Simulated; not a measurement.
# GdSi2: parallel and opposed starts

A self-consistent run ends on one state, which hangs on the start. Several orders of GdSi2 are therefore started and their energies compared.

Program: an electronic-structure code. Level of theory: PBE; plane-wave spin-polarised DFT, collinear, default PAW files, self-consistent single point. Results are calculated unless marked as measured.

In doubt: couplings from runs with rigid moments are approximate, which bears on exchange couplings and what follows from them.

**1. The starting structure**

It takes space group P6/mmm (No. 191, hexagonal). The conventional cell has a = 4.059 Å, b = 4.059 Å, c = 4.071 Å, α = 90.00°, β = 90.00°, γ = 120.00°. Nearest to Gd lie 12 Si at 3.10 Å. Si has 3 Si at 2.34 Å and 6 Gd at 3.10 Å nearest. Farther neighbours are not listed.

**2. Run 1 (ferro +)**

The first start has every moment pointing the same way.

input.yaml reads:

```yaml
crystal:
  lattice:
    - [4.0593057695, 0.0, 0.0]
    - [-2.0296528848, 3.5154619181, 0.0]
    - [0.0, 0.0, 4.07149625]
  atoms:
    - { symbol: Gd, position: [0.0, 0.0, 0.0], spin: 7.0 }
    - { symbol: Si, position: [0.66666667, 0.33333333, 0.5] }
    - { symbol: Si, position: [0.33333333, 0.66666667, 0.5] }
magnetization:
  spin_polarized: true
kpoints:
  mp_grid: { grid: [12, 12, 12] }
hamiltonian:
  xc: pbe
scf:
  occupations: { method: fermi_dirac, width: 0.05 }
checkpoint:
  write: ground.run
  compress: false
  write_wavefunctions: false
  write_every: 100000
```

On the command line:

```console
> dft run input.yaml --threads 2 --pin off --max-ram 5120MiB --backend cpu --events-out ev --progress --plain --runs-dir out
```

Numbers of over 12 decimals in the logs are rounded to 6 here.

Output:

```text
Engine: dft, aarch64-unknown-linux-gnu
Pseudopotentials: kind: paw
Pseudopotential: Gd, paw, valence charge 18, recommended cutoff 420 eV (normal), Gd.paw
Pseudopotential: Si, paw, valence charge 4, recommended cutoff 420 eV (normal), Si.paw
Functional definition: PBE
  parameter kappa = 0.804
  parameter beta = 0.066725
  exchange = pbe_x(kappa = kappa, mu = beta*pi^2/3)
  correlation = pbe_c(beta = beta)
Crystal: 3 atoms, lattice volume = 58.102 Å³
Basis set: ecut = 420 eV, 1141 PW (Γ)
Bands: 21, of which v1, the nominal top of the filled ones, is band 13 counted from 1 (12 counted from 0)
Symmetry: 24 space group operations
Space group: P6/mmm (ITA 191), of the structure as read, at distance tolerance 3.9e-5 Å
Magnetic group: BNS 191.233 (UNI 1463), of the structure as read, at distance tolerance 3.9e-5 Å
k-points: 133 of 1728
Non-local potential: Gd, projectors of the file, l = 0: 3, l = 1: 2, l = 2: 2, l = 3: 3
Non-local potential: Si, projectors of the file, l = 0: 2, l = 1: 2, l = 2: 2
PAW form: soft (Blöchl's): semilocal exchange-correlation on the pseudo side does not see the compensation charge
PAW one-centre angular grid: Gd, 590 points (default); XC on 64 Gauss nodes
PAW one-centre angular grid: Si, 110 points (default); XC on 64 Gauss nodes
Initial density: superposition of atomic densities (chi_scale 0.1, normalization cell, long waves kept (reshape's long-wave potential 0.00 eV rms))
Starting moments: Σ|m| = 7 μB on 1 of 3 sites
Initial wavefunctions: pseudopotential atomic-orbital guess
Functional: x = pbe(κ = 0.804, μ = 0.219515), c = pbe(β = 0.066725)
iter 1 solved again at ethr=2.77e-3 eV; its pass at ethr=3.10e-3 eV (dr2=7.20e-1 eV) is discarded
SCF iter   1: F=—  HF=-10605.473511 eV  |F-HF|=—  |Δ(HF+E_count)|=         —  Δρ=2.98e-2 (↑1.17e-2 ↓2.98e-2)  dr2=7.23e-1  dr2_m=9.34e-2  M=6.742 μB ∫|m|=6.947 μB  β_m=0.30  ethr=2.77e-3  ⟨swp⟩=1.0  Hψ=36591  notcnv=0
Mixer restart at iter 1: flushing history
preconditioner: auto → Kerker (q_TF=auto, 2.386 Å⁻¹)  [metal: Δε(μ)=0.005 eV  Ē_g=10.505 eV  σ=0.050 eV  W_gap=0.03  n_scr=20 (ndim 8)  ℏωp=23.9 eV  f_vac=0.000  D(μ)=2.24/eV (n_scr^D=20)]
spin=Collinear: Kerker preconditioning applied to the charge; magnetization (m = ρ↑ − ρ↓) channel mixes plain (no charge-response kernel on spin).
SCF iter   2: F=—  HF=-10605.531931 eV  |F-HF|=—  |Δ(HF+E_count)|=   5.84e-2  Δρ=2.28e-2 (↑9.38e-3 ↓2.28e-2)  dr2=3.87e-1  dr2_m=7.06e-2  M=6.740 μB ∫|m|=6.967 μB  β_m=0.58  ethr=2.77e-3  ⟨swp⟩=2.5  Hψ=8336  notcnv=0
SCF iter   3: F=—  HF=-10605.588687 eV  |F-HF|=—  |Δ(HF+E_count)|=   5.68e-2  Δρ=8.17e-3 (↑4.96e-3 ↓8.17e-3)  dr2=1.15e-1  dr2_m=1.57e-3  M=6.744 μB ∫|m|=7.041 μB  β_m=0.54  ethr=1.49e-3  ⟨swp⟩=3.1  Hψ=11783  notcnv=0  defer=13
SCF iter   4: F=—  HF=-10605.568409 eV  |F-HF|=—  |Δ(HF+E_count)|=   2.03e-2  Δρ=1.40e-3 (↑8.97e-4 ↓1.40e-3)  dr2=2.87e-3  dr2_m=1.22e-4  M=6.740 μB ∫|m|=7.058 μB  β_m=0.77  ethr=4.42e-4  ⟨swp⟩=3.1  Hψ=13123  notcnv=0  defer=43
SCF iter   5: F=—  HF=-10605.570016 eV  |F-HF|=—  |Δ(HF+E_count)|=   1.61e-3  Δρ=4.60e-4 (↑4.60e-4 ↓3.31e-4)  dr2=2.47e-4  dr2_m=1.46e-5  M=6.741 μB ∫|m|=7.054 μB  β_m=0.88  ethr=1.10e-5  ⟨swp⟩=2.0  Hψ=11684  notcnv=0  defer=45
SCF iter   6: F=—  HF=-10605.570125 eV  |F-HF|=—  |Δ(HF+E_count)|=   1.09e-4  Δρ=2.50e-4 (↑1.19e-4 ↓2.50e-4)  dr2=5.65e-5  dr2_m=5.09e-6  M=6.737 μB ∫|m|=7.053 μB  β_m=0.94  ethr=9.49e-7  ⟨swp⟩=2.0  Hψ=9700  notcnv=0  defer=46
SCF iter   7: F=—  HF=-10605.570163 eV  |F-HF|=—  |Δ(HF+E_count)|=   3.79e-5  Δρ=3.68e-5 (↑3.68e-5 ↓3.62e-5)  dr2=1.81e-6  dr2_m=2.30e-7  M=6.735 μB ∫|m|=7.052 μB  β_m=0.97  ethr=2.17e-7  ⟨swp⟩=2.0  Hψ=9094  notcnv=0  defer=46
SCF iter   8: F=—  HF=-10605.570164 eV  |F-HF|=—  |Δ(HF+E_count)|=   1.45e-6  Δρ=1.58e-5 (↑7.04e-6 ↓1.58e-5)  dr2=9.30e-8  dr2_m=5.31e-8  M=6.734 μB ∫|m|=7.052 μB  β_m=0.99  ethr=6.97e-9  ⟨swp⟩=2.2  Hψ=8052  notcnv=0  defer=46
SCF iter   9: F=—  HF=-10605.570165 eV  |F-HF|=—  |Δ(HF+E_count)|=   3.44e-7  Δρ=1.42e-6 (↑1.19e-6 ↓1.42e-6)  dr2=2.24e-9  dr2_m=4.34e-10  M=6.733 μB ∫|m|=7.052 μB  β_m=0.99  ethr=3.58e-10  ⟨swp⟩=2.0  Hψ=9174  notcnv=0  defer=46
SCF iter  10: F=-10605.570165 eV  HF=-10605.570165 eV  |F-HF|=1.62e-9  |Δ(HF+E_count)|=   3.90e-9  Δρ=1.65e-6 (↑2.98e-7 ↓1.65e-6)  dr2=1.73e-9  dr2_m=3.99e-10  M=6.733 μB ∫|m|=7.052 μB  ethr=8.60e-12  ⟨swp⟩=1.0  Hψ=15917  notcnv=0
SCF 1 converged in 10 iterations: F = -10605.570165 eV  dr2 = 1.73e-9
  greatest PAW one-centre occupation: 0.998 electrons in one spin orbital (limit 2), on the Gd atom at site 0 (counted from 0), in its partial waves of l = 0
SCF converged after 10 iterations
Magnetization: 6.7331 μB (16.3665 up, 9.6335 down)
Absolute magnetization: 7.0522 μB (∫|ρ↑−ρ↓|, with the PAW one-centre terms)
Spin contamination: 0.1842 ħ² per cell (⟨S²⟩ above its minimum at these occupations)
Per-site moments (μB) at R_I (Å): [(6.855574, 1.280540), (-0.039429, 0.966752), (-0.039429, 0.966752)]
Free energy (F): -10605.570165 eV
Harris-Foulkes:  -10605.570165 eV  (|F-HF|=1.62e-9)
Internal energy: -10605.552789 eV  (E = F + TS)
E sigma→0 (E₀):  -10605.561477 eV
Entropy (-TS):   -0.017376 eV (-5.792 meV/atom)
Fermi energy:    12.311757 eV
--- Per-component energies (eV) ---
  E_band       = 23.968024
  E_kinetic    = 486.473056
  E_local      = -2293.687443  (includes V_loc(G=0)·N_el)
  E_nonlocal   = 342.982147
  E_hartree    = 973.743147
  E_xc         = -345.632887
  E_vxc        = -349.230195  (∫ρ·V_xc dr)
  E_paw        = -7476.027995  (= ΣΔE_a)
  E_vpaw       = -110.058197  (= ΣTr[D̂ρ^β])
  E_aug_tail   = 0.000012  (compensation charges beyond the density's cutoff)
  E_ewald      = -2293.402826
  E_smearing   = -0.017376  (= −TS)
  E_closure    = -0.000000  (closes the sum)
  Σ components = -10605.570165   (vs F -10605.570165, Δ=0.00e0)
```

Run time: 13 s. Hardware: 2 threads of Arm Neoverse V1, shared host; peak memory 0.54 GiB; 25 s of CPU time.

Site moment by atom:

```tsv
atom	site moment (μB)
Gd1	6.86
Si2	-0.04
Si3	-0.04
```

The run ends ferromagnetic, with moments up to 6.86 μB.

**3. Run 2 (antiferro q=(0,1/2,1/2) +−)**

Wavevectors q are in fractions of the reciprocal vectors of the first cell as typed.

Opposed moments come next; the k mesh has the same density, so that energies compare.

The cell is doubled to 6 atoms to hold this order.

input.yaml, the sections that differ from step 2:

```yaml
crystal:
  lattice:
    - [4.0593057695, 0.0, 0.0]
    - [-4.0593057696, 7.0309238362, 0.0]
    - [-2.0296528848, 3.5154619181, 4.07149625]
  atoms:
    - { symbol: Gd, position: [0.0, 0.0, 0.0], spin: 7.0 }
    - { symbol: Gd, position: [0.0, 0.5, 0.0], spin: -7.0 }
    - { symbol: Si, position: [0.66666667, 0.916666665, 0.5] }
    - { symbol: Si, position: [0.66666667, 0.416666665, 0.5] }
    - { symbol: Si, position: [0.33333333, 0.083333335, 0.5] }
    - { symbol: Si, position: [0.33333333, 0.583333335, 0.5] }
kpoints:
  mp_grid: { grid: [12, 6, 12] }
# magnetization, hamiltonian, scf, checkpoint: as in step 2
```

Output:

```text
[...]
Crystal: 6 atoms, lattice volume = 116.203 Å³
Basis set: ecut = 420 eV, 2273 PW (Γ)
Bands: 40, of which v1, the nominal top of the filled ones, is band 26 counted from 1 (25 counted from 0)
Symmetry: 8 space group operations
[...]
k-points: 154 of 864
[...]
Starting moments: Σ|m| = 14 μB on 2 of 6 sites
Starting magnetic order: antiferromagnet; a translation exchanges its spin sublattices: spin-degenerate at every k-point
[...]
SCF iter  10: F=-21211.147110 eV  HF=-21211.147110 eV  |F-HF|=8.69e-10  |Δ(HF+E_count)|=   1.02e-9  Δρ=6.72e-7 (↑6.72e-7 ↓6.72e-7)  dr2=1.45e-9  dr2_m=1.91e-10  M=0.000 μB ∫|m|=14.096 μB  ethr=1.51e-11  ⟨swp⟩=1.0  Hψ=16973  notcnv=0
SCF 1 converged in 10 iterations: F = -21211.147110 eV  dr2 = 1.45e-9
[...]
SCF converged after 10 iterations
Magnetization: 0.0000 μB (26.0000 up, 26.0000 down)
Absolute magnetization: 14.0968 μB (∫|ρ↑−ρ↓|, with the PAW one-centre terms)
[...]
Per-site moments (μB) at R_I (Å): [(6.906454, 1.280540), (-6.906454, 1.280540), (-1.4293729581519493e-17, 0.966752), (-3.145912104844422e-17, 0.966752), (4.544931161031488e-17, 0.966752), (-1.6624424058069043e-17, 0.966752)]
Free energy (F): -21211.147110 eV
[...]
Internal energy: -21211.112003 eV  (E = F + TS)
E sigma→0 (E₀):  -21211.129557 eV
Entropy (-TS):   -0.035107 eV (-5.851 meV/atom)
Fermi energy:    12.304448 eV
[...]
```

Elapsed: 39 s, on 2 threads; peak memory 1.1 GiB; 76 s of CPU time.

Site moment by atom:

```tsv
atom	site moment (μB)
Gd1	6.91
Gd2	-6.91
Si3	0.00
Si4	0.00
Si5	0.00
Si6	0.00
```

The run ends antiferromagnetic, with moments up to 6.91 μB, 1.13 meV an atom below the first run in free energy.

**4. Run 3 (antiferro q=(0,0,1/2) +−)**

A self-consistent run from these starting moments shows which magnetic state they lead to.

The cell is doubled to 6 atoms to hold this order.

This run holds the same structure in another cell (b 8.119 → 4.059 Å, c 5.749 → 8.143 Å, α 45.1 → 90.0°, β 110.7 → 90.0°).

input.yaml, the sections that differ from step 3:

```yaml
crystal:
  lattice:
    - [4.0593057695, 0.0, 0.0]
    - [-2.0296528848, 3.5154619181, 0.0]
    - [0.0, 0.0, 8.1429925]
  atoms:
    - { symbol: Gd, position: [0.0, 0.0, 0.0], spin: 7.0 }
    - { symbol: Gd, position: [0.0, 0.0, 0.5], spin: -7.0 }
    - { symbol: Si, position: [0.66666667, 0.33333333, 0.25] }
    - { symbol: Si, position: [0.66666667, 0.33333333, 0.75] }
    - { symbol: Si, position: [0.33333333, 0.66666667, 0.25] }
    - { symbol: Si, position: [0.33333333, 0.66666667, 0.75] }
kpoints:
  mp_grid: { grid: [12, 12, 6] }
# magnetization, hamiltonian, scf, checkpoint: as in step 3
```

Output:

```text
[...]
Crystal: 6 atoms, lattice volume = 116.203 Å³
Basis set: ecut = 420 eV, 2271 PW (Γ)
Bands: 40, of which v1, the nominal top of the filled ones, is band 26 counted from 1 (25 counted from 0)
[... 1 set-up line as in the run before ...]
[...]
k-points: 76 of 864
[...]
Starting moments: Σ|m| = 14 μB on 2 of 6 sites
[...]
Per-site moments (μB) at R_I (Å): [(6.946617, 1.280540), (-6.946617, 1.280540), (1.2445024268090364e-16, 0.966752), (9.347754652397543e-17, 0.966752), (1.988957715289164e-16, 0.966752), (1.0816646942186244e-16, 0.966752)]
Free energy (F): -21211.233425 eV
[...]
Internal energy: -21211.211266 eV  (E = F + TS)
E sigma→0 (E₀):  -21211.222346 eV
Entropy (-TS):   -0.022159 eV (-3.693 meV/atom)
Fermi energy:    12.307953 eV
[...]
[key lines of the parts left out:]
SCF converged after 9 iterations
Magnetization: 0.0000 μB (26.0000 up, 26.0000 down)
```

It took 18 s on 2 threads; peak memory 0.72 GiB.

Site moment by atom:

```tsv
atom	site moment (μB)
Gd1	6.95
Gd2	-6.95
Si3	0.00
Si4	0.00
Si5	0.00
Si6	0.00
```

The run ends antiferromagnetic, with moments up to 6.95 μB, 15.5 meV an atom below the first run in free energy.

**5. Run 4 (antiferro q=(0,1/2,0) +−)**

A self-consistent run from these starting moments shows which magnetic state they lead to.

The cell is doubled to 6 atoms to hold this order.

This run holds the same structure in another cell (b 4.059 → 8.119 Å, c 8.143 → 4.071 Å).

input.yaml, the sections that differ from step 4:

```yaml
crystal:
  lattice:
    - [4.0593057695, 0.0, 0.0]
    - [-4.0593057696, 7.0309238362, 0.0]
    - [0.0, 0.0, 4.07149625]
  atoms:
    - { symbol: Gd, position: [0.0, 0.0, 0.0], spin: 7.0 }
    - { symbol: Gd, position: [0.0, 0.5, 0.0], spin: -7.0 }
    - { symbol: Si, position: [0.66666667, 0.166666665, 0.5] }
    - { symbol: Si, position: [0.66666667, 0.666666665, 0.5] }
    - { symbol: Si, position: [0.33333333, 0.333333335, 0.5] }
    - { symbol: Si, position: [0.33333333, 0.833333335, 0.5] }
kpoints:
  mp_grid: { grid: [12, 6, 12] }
# magnetization, hamiltonian, scf, checkpoint: as in step 4
```

Output:

```text
[...]
Crystal: 6 atoms, lattice volume = 116.203 Å³
Basis set: ecut = 420 eV, 2271 PW (Γ)
Bands: 40, of which v1, the nominal top of the filled ones, is band 26 counted from 1 (25 counted from 0)
[... 1 set-up line as in the run before ...]
[...]
k-points: 175 of 864
[...]
Starting moments: Σ|m| = 14 μB on 2 of 6 sites
[...]
Per-site moments (μB) at R_I (Å): [(6.918035, 1.280540), (-6.918035, 1.280540), (-0.013415, 0.966752), (0.013415, 0.966752), (0.013415, 0.966752), (-0.013415, 0.966752)]
Free energy (F): -21211.155819 eV
[...]
Internal energy: -21211.120375 eV  (E = F + TS)
E sigma→0 (E₀):  -21211.138097 eV
Entropy (-TS):   -0.035445 eV (-5.907 meV/atom)
Fermi energy:    12.302403 eV
[...]
[key lines of the parts left out:]
SCF converged after 10 iterations
Magnetization: 0.0000 μB (26.0000 up, 26.0000 down)
```

Wall time 44 s (2 threads); peak memory 1.1 GiB; 87 s of CPU time.

The run ends antiferromagnetic, with moments up to 6.92 μB, 2.58 meV an atom below the first run in free energy.

**6. The states side by side**

Lowest of the starts tried; no proof of the ground state. Ranking, by row:

```tsv
typed order	final state	order kept	energy over the lowest (meV an atom)	energy (meV a magnetic atom)	largest moment (μB)	net moment (μB a cell)	atoms
antiferro q=(0,0,1/2) +-	antiferromagnetic	yes	0	0	6.947	0	6
antiferro q=(0,1/2,0) +-	antiferromagnetic	yes	12.93	38.8	6.918	0	6
antiferro q=(0,1/2,1/2) +-	antiferromagnetic	yes	14.39	43.16	6.906	0	6
ferro +	ferromagnetic	yes	15.52	46.55	6.856	6.733	3
```

**7. Check by the couplings**

Couplings from a run on the lowest state (rigid moments), the nearest shells, then any above a tenth of the largest J:

```tsv
pair	distance (Å)	mean J (meV)	range within the shell (meV)
Gd–Gd	4.06	0.937	0
Gd–Gd	4.07	-1.20	0
Gd–Gd	5.75	-0.962	0
Gd–Gd	7.03	0.161	0
Gd–Gd	8.12	-0.0976	0.16
Gd–Gd	8.14	0.195	0
Gd–Gd	9.08	-0.126	0
Gd–Gd	9.10	0.0483	0
```

With E = −Σ J e·e over ordered pairs, summed pair by pair out to 10.76 Å, the orders cost (meV a magnetic atom):

```tsv
typed order	self-consistent	from the couplings
antiferro q=(0,0,1/2) +-	0.0	0.0
antiferro q=(0,1/2,0) +-	38.8	27.4
antiferro q=(0,1/2,1/2) +-	43.2	28.4
ferro +	46.5	34.5
```

**8. What came out**

```
lowest state found                : antiferromagnetic (typed antiferro q=(0,0,1/2) +−)
largest site moment in that state : 6.95 μB
net moment a cell in that state   : 0 μB
next state                        : antiferromagnetic, 38.8 meV a magnetic atom higher
```

**Reading.** Of the runs that finished, the antiferromagnetic state from the start «antiferro q=(0,0,1/2) +−» lies lowest, with moments up to 6.95 μB, 39 meV a magnetic atom below the next, another antiferromagnetic state. The moments on Gd change by no more than 2 % between the orders, so they keep their size. The couplings rank the orders as the self-consistent runs do; the largest miss is 14.7 meV, on an order at 43.2 meV.

What this leaves open: Only free energies at a smearing of 0.05 eV are compared; with states at the Fermi level the differences shift at zero width. Only 4 distinct end states were reached, which is no proof of the ground state: further patterns and wavevectors are not in the ranking. The cell is a computed entry of a database, at its computed volume; whether it is the phase that this substance takes at low temperature was not checked, so the results belong to this structure alone. Without a U the 4f levels lie too near the Fermi level, which distorts moments, couplings and any orbital moment. The 4f shell is half filled, so it carries no orbital moment to first order.

[Logs and program files are shortened in this print: banners, set-up blocks, solver, clock and traceback lines can be left out without a mark of their own.]

[Logs are printed without paths, hosts, clocks, repeated set-up lines and the standing remarks that a program may print on its own settings, such as how far it seeks lower states.]

[Hosts, paths, dates, database ids (printed as entryN), source tags and the programs' standing remarks are cut or masked in the printed files.]

[Where a cell is said to come from a database of computed structures, the database is the Materials Project.]
